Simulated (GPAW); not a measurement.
# Quasiparticle gap of MgF2 (P4_2/mnm) in GPAW, part 2 of 2

Wanted: ground state, empty states, screening and self-energy for MgF2 (P4_2/mnm).

GPAW 26.7.0; LDA and many-body steps on it, plane waves. Known limits of the many-body steps: not at the basis limit; coarse k mesh.

So far. Step 3 (Bands along the symmetry lines): The gap is 6.767 eV, as in the run before at this level. Step 4 (Empty states on the mesh, 4×4×4 mesh, 96 bands): On this mesh the gap is 6.767 eV.

### Step 5. Screening and self-energy, 4×4×4 mesh, 86 bands, screening to 70 eV

Now the one-shot GW correction: screening in the RPA, then the self-energy of the levels asked for.

This step: G0W0 on LDA, plane waves, PAW.

The input, run.py:

```python
import json
import numpy as np
from gpaw.mpi import world
from gpaw.response.g0w0 import G0W0

gw = G0W0('full.gpw',
    filename='gw',
    kpts=[0],
    bands=(22, 26),
    ecut=70,
    nbands=86,
    integrate_gamma='WS',
    ppa=True)
gw.calculate()
res = {mode: {k: v for k, v in r.items() if k != 'sigma_eskwn'}
       for mode, r in gw.all_results.items()}

if world.rank == 0:
    with open('result.json', 'w') as f:
        json.dump(res, f, default=lambda x: x.tolist())
```

Run with:

```sh
$ mpirun -n 8 gpaw python run.py
```

Numbers of over 12 decimals in the logs are rounded to 6 here.

The program printed:

```text
Using integrator: PointIntegrator
FrequencyGridDescriptor(from 0.000+0.000j to 0.000+27.211j eV, 2 points)
Nonperiodic BCs:  [False False False]
Using integrator: PointIntegrator
FrequencyGridDescriptor(from 0.000+0.000j to 0.000+27.211j eV, 2 points)
Nonperiodic BCs:  [False False False]
  ___  _ _ _
 |   || | | |
 | | || | | |
 |__ ||_____|
 |___|

BZ k-points: Symmetries present (total): 8

  [... matrices ...]
64 k-points: 4 x 4 x 4 Monkhorst-Pack grid + [1/8,1/8,1/8]
21 k-points in the irreducible part of the Brillouin zone
       k-points in crystal coordinates                weights
   0:     0.00000000    0.00000000    0.00000000          1/64
   1:     0.00000000    0.00000000    0.25000000          2/64
   2:     0.00000000    0.00000000    0.50000000          1/64
   3:     0.25000000   -0.25000000    0.00000000          2/64
   4:     0.25000000   -0.25000000    0.25000000          4/64
   5:     0.25000000   -0.25000000    0.50000000          2/64
   6:     0.25000000    0.00000000    0.00000000          4/64
   7:     0.25000000    0.00000000    0.25000000          8/64
   8:     0.25000000    0.00000000    0.50000000          4/64
   9:     0.25000000    0.25000000    0.00000000          2/64
          ...
  20:     0.50000000    0.50000000    0.50000000          1/64

Distributing spins, k-points and bands (1 x 1 x 4) over 8 processes
Number of blocks: 1

Quasi particle states:
k-points (IBZ indices): [0]
Band range: (22, 26)
  [... matrices ...]
Computational parameters:
Plane wave cut-off: 70 eV
Number of bands: 86
Coulomb cutoff: None
Broadening: 0.1 eV

fxc modes: GW
Kernel: RPA
Using Godby-Needs plasmon-pole approximation:
  Fitting energy: i*E0, E0 = 1.000 Hartree
Summing all q:

Calculating screened Coulomb potential
No Coulomb truncation
FrequencyGridDescriptor(from 0.000+0.000j to 0.000+27.211j eV, 2 points)
Removing empty qpoint cache files...

Calculating chi0 body with:
    Ground state adapter containing:
    Number of spins: 1
    Number of kpoints: 64
    Number of irreducible kpoints: 21
    Number of completely occupied states: 24
    Number of partially occupied states: 24
    Occupied states memory: 4.805419921875 M / cpu

    Linear response parametrization:
    q_c: [0.0, 0.0, 0.0]
    Number of frequency points: 2
    Planewave cutoff: 70.0
    Number of bands: 86
    Number of planewaves: 73
    Broadening (eta): 1e-06
    comm.size: 8
    kncomm.size: 8
    blockcomm.size: 1

    Memory estimate of potentially large arrays:
        chi0_wGG: 0.162628 M / cpu
Integrating chi0 body.

Symmetries of q_c:
    Direct symmetries (Uq -> q): 8
    Indirect symmetries (TUq -> q): 0
In total 8 allowed symmetries.

  [... matrices ...]
21 groups of equivalent kpoints. 67.1875% reduction.

Integral kind: response function
Integrating chi0 head and wings.

Symmetries of q_c:
    Direct symmetries (Uq -> q): 8
    Indirect symmetries (TUq -> q): 0
In total 8 allowed symmetries.

  [... matrices ...]
21 groups of equivalent kpoints. 67.1875% reduction.

Integral kind: response function wings

Calculating chi0 body with:
    Ground state adapter containing:
    Number of spins: 1
    Number of kpoints: 64
    Number of irreducible kpoints: 21
    Number of completely occupied states: 24
    Number of partially occupied states: 24
    Occupied states memory: 4.805419921875 M / cpu

[... the further q-points ...]

Results:
f:      Occupation numbers
eps:     KS-eigenvalues [eV]
vxc:     KS vxc [eV]
exx:     Exact exchange [eV]
sigma:   Self-energies [eV]
dsigma:  Self-energy derivatives
Z:       Renormalization factors
qp:      QP-energies [eV]

k-point 0 (0): (0.000, 0.000, 0.000)                GW
band       f     eps     vxc     exx   sigma  dsigma       Z      qp
                                                                   GW
  22   1.000  -0.618 -24.461 -32.024   4.835  -0.204   0.831  -2.884
  23   1.000  -0.292 -24.506 -32.234   4.925  -0.205   0.830  -2.617
  24   0.000   6.475 -12.797  -7.591  -2.788  -0.114   0.897   8.645
  25   0.000  11.556 -11.691  -5.794  -3.051  -0.118   0.894  14.102
```

Wall time 57 s (8 MPI ranks of Arm Neoverse V1, shared host); peak memory 2.5 GiB.

This step gave:

| Item | Value |
| --- | --- |
| G0W0 gap on the points computed | 11.26 eV |
| least direct G0W0 gap on the computed points | 11.26 eV |
| Z at the valence top | 0.8296 |
| Z at the conduction bottom | 0.8974 |
| starting gap on the mesh | 6.767 eV |
| k of the valence top | 0, 0, 0 |
| k of the conduction bottom | 0, 0, 0 |

The gap on the mesh goes from 6.77 eV to 11.26 eV, a correction of +4.49 eV.

Limits: finite bands, cutoff and mesh; coarse k mesh. v1 is the top filled band, c1 the lowest empty one. The levels before and after the correction (eV, zero at the valence-band top of each column):

```csv
,conduction bottom,valence top
Kohn-Sham,6.77,0.00
G0W0,11.26,0.00
```

```csv
,level,energy (eV)
Kohn-Sham,Γ v2,-0.326
Kohn-Sham,Γ v1,0.000
Kohn-Sham,Γ c1,6.767
Kohn-Sham,Γ c2,11.849
G0W0,Γ v2,-0.267
G0W0,Γ v1,0.000
G0W0,Γ c1,11.262
G0W0,Γ c2,16.718
```

### Step 6. Where the time went

Times are wall times on 8 MPI ranks of Arm Neoverse V1, shared host, good to a factor of about two.

```csv
step,time,share,memory (GiB)
ground state,18 s,14 %,1.4
bands along the symmetry lines,23 s,19 %,1.5
empty states on the mesh,25 s,21 %,1.6
screening and self-energy,57 s,46 %,2.5
```

### Step 7. What came out

```yaml
lda_gap: 6.77 eV, direct
g0w0_gap_on_the_mesh: 11.26 eV
gw_settings: 4×4×4 mesh, 86 bands, screening to 70 eV, Godby-Needs plasmon pole
known_limits: not at the basis limit; coarse k mesh
```

G0W0 moves the gap on the mesh from 6.77 eV to 11.26 eV (+4.49 eV), with Z of 0.83 and 0.90 at the edges. Only 1 of the mesh's irreducible points was corrected, so a valley elsewhere could overtake. The dearest step here is «screening and self-energy». Bands and cutoff are finite, so the gap is not at the basis limit. The miss can reach some tenths of an eV and take either sign; the mesh is an error of its own. These stock PAW sets were not made for GW. In the G0W0 run levels were corrected at 1 k point alone, so a gap called «on the mesh» is the least over those, and an edge elsewhere would be missed. The 4×4×4 mesh is coarse for this cell, which bears on the long-range parts of exchange and screening.

[Paths, hosts, dates, memory and timing lines, banners, echoed tables and standing remarks are left out of the program output.]

[Logs are printed without paths, hosts, clocks, repeated set-up lines and the standing remarks that a program may print on its own settings, such as how far it seeks lower states.]

[Runs of the session that timed out or met a known fault of the program may be left out.]

[Hosts, paths, dates, database ids (printed as entryN), source tags and the programs' standing remarks are cut or masked in the printed files.]
